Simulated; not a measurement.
# HfS2 (P-3m1): mode 4 Eu against carriers, fitted and tested on a withheld row

System: HfS2 (P-3m1), 2 S and 1 Hf in the cell. Cell as run: a = 3.606, b = 3.606, c = 5.768 Å, angles 90.0, 90.0, 120.0°, 3 atoms. From the study “Free carriers and the phonons of HfS2 (P-3m1)”.

Method: DFT PBE+D3(BJ), scalar-relativistic, plane waves, PAW; PAW set soft_1. Settings shared by all rows: cutoff 420 eV. At 2 and 10 × 10²⁰ cm⁻³ the coarser mesh moves the optical modes by up to 0.20 cm⁻¹, a measure of the error left by the mesh there. The response is adiabatic: the carriers follow the ions at once. Where they cannot, as for a zone-centre mode faster than their scattering, measured shifts differ, and line shapes are not given here. The background stands for dopants without their size, scattering or local bonds, and the cell is that of the neutral crystal, although carriers also change the volume at rest, which would shift the modes as well. In a polar crystal the carriers also screen the field of the longitudinal modes, often the largest effect; only modes without that field are treated here.

Electrons count positive and holes negative; without the LO-TO term; modes are tracked from the neutral crystal by their patterns, and those within 0.3 cm⁻¹ of each other stand once; the cell of the neutral crystal is kept and the atoms are relaxed where symmetry leaves them free; all runs use 26×26×12 k points and Fermi-Dirac smearing of 0.03 eV.

Computed values, one withheld:

```csv
carriers (10²⁰ cm⁻³),mode 4 Eu (cm⁻¹)
-15,159.89
-10,?
-6,153.85
-4,152.89
-2,152.06
-1,151.66
0,151.28
```

What mode 4 Eu should the row at carriers = -10 10²⁰ cm⁻³ hold? Fit a suitable law to the other rows.

**Law.** No simple law fixes the shift; it is smooth in the density once the band edge is well sampled, so an empirical parabola is fitted to the doped rows. In symbols, ω = c0 + c1 x + c2 x², x in 10²⁰ cm⁻³, with mode 4 Eu in cm⁻¹.

**Fit.** Least squares on 5 rows gives c0 = 151.336, c1 = -0.32045 and c2 = 0.016649.

```csv
carriers (10²⁰ cm⁻³),computed,fit,computed − fit
-15,159.89,159.889,0.001
-6,153.85,153.858,-0.008
-4,152.89,152.884,0.006
-2,152.06,152.043,0.017
-1,151.66,151.673,-0.013
```

At x = -4 the slope c1 + 2 c2 x is -0.454 cm⁻¹ for each 10²⁰ cm⁻³.

**Prediction.** At carriers = -10 10²⁰ cm⁻³ the law predicts 156.205 cm⁻¹. The computed value is 156.29 cm⁻¹, 0.085 above the prediction (0.1 % of it). The row lies between fitted rows, so this is an interpolation. The miss is 8.1 times the rms residual of the fit, 0.010.

Measured cost of this study's runs, whether or not they are used above (PBE+D3(BJ), HfS2, 3 atoms, cutoff 420 eV), all on 4 threads of Arm Neoverse V1, shared host:

| run | charge | k-mesh | runs | wall time |
| --- | --- | --- | --- | --- |
| cell relaxation | 0 | 9×9×6 | 2 | 6.2 to 16 s each |
| relaxation of atoms | 0 to +0.097432 | 26×26×12 | 7 | 54 to 58 s each |
| DFPT phonons | 0 to +0.097432 | 21×21×10 to 26×26×12 | 9 | 4 to 7.2 min each |

[Logs are printed without paths, hosts, clocks, repeated set-up lines and the standing remarks that a program may print on its own settings, such as how far it seeks lower states.]

[Hosts, paths, dates, database ids (printed as entryN), source tags and the programs' standing remarks are cut or masked in the printed files.]
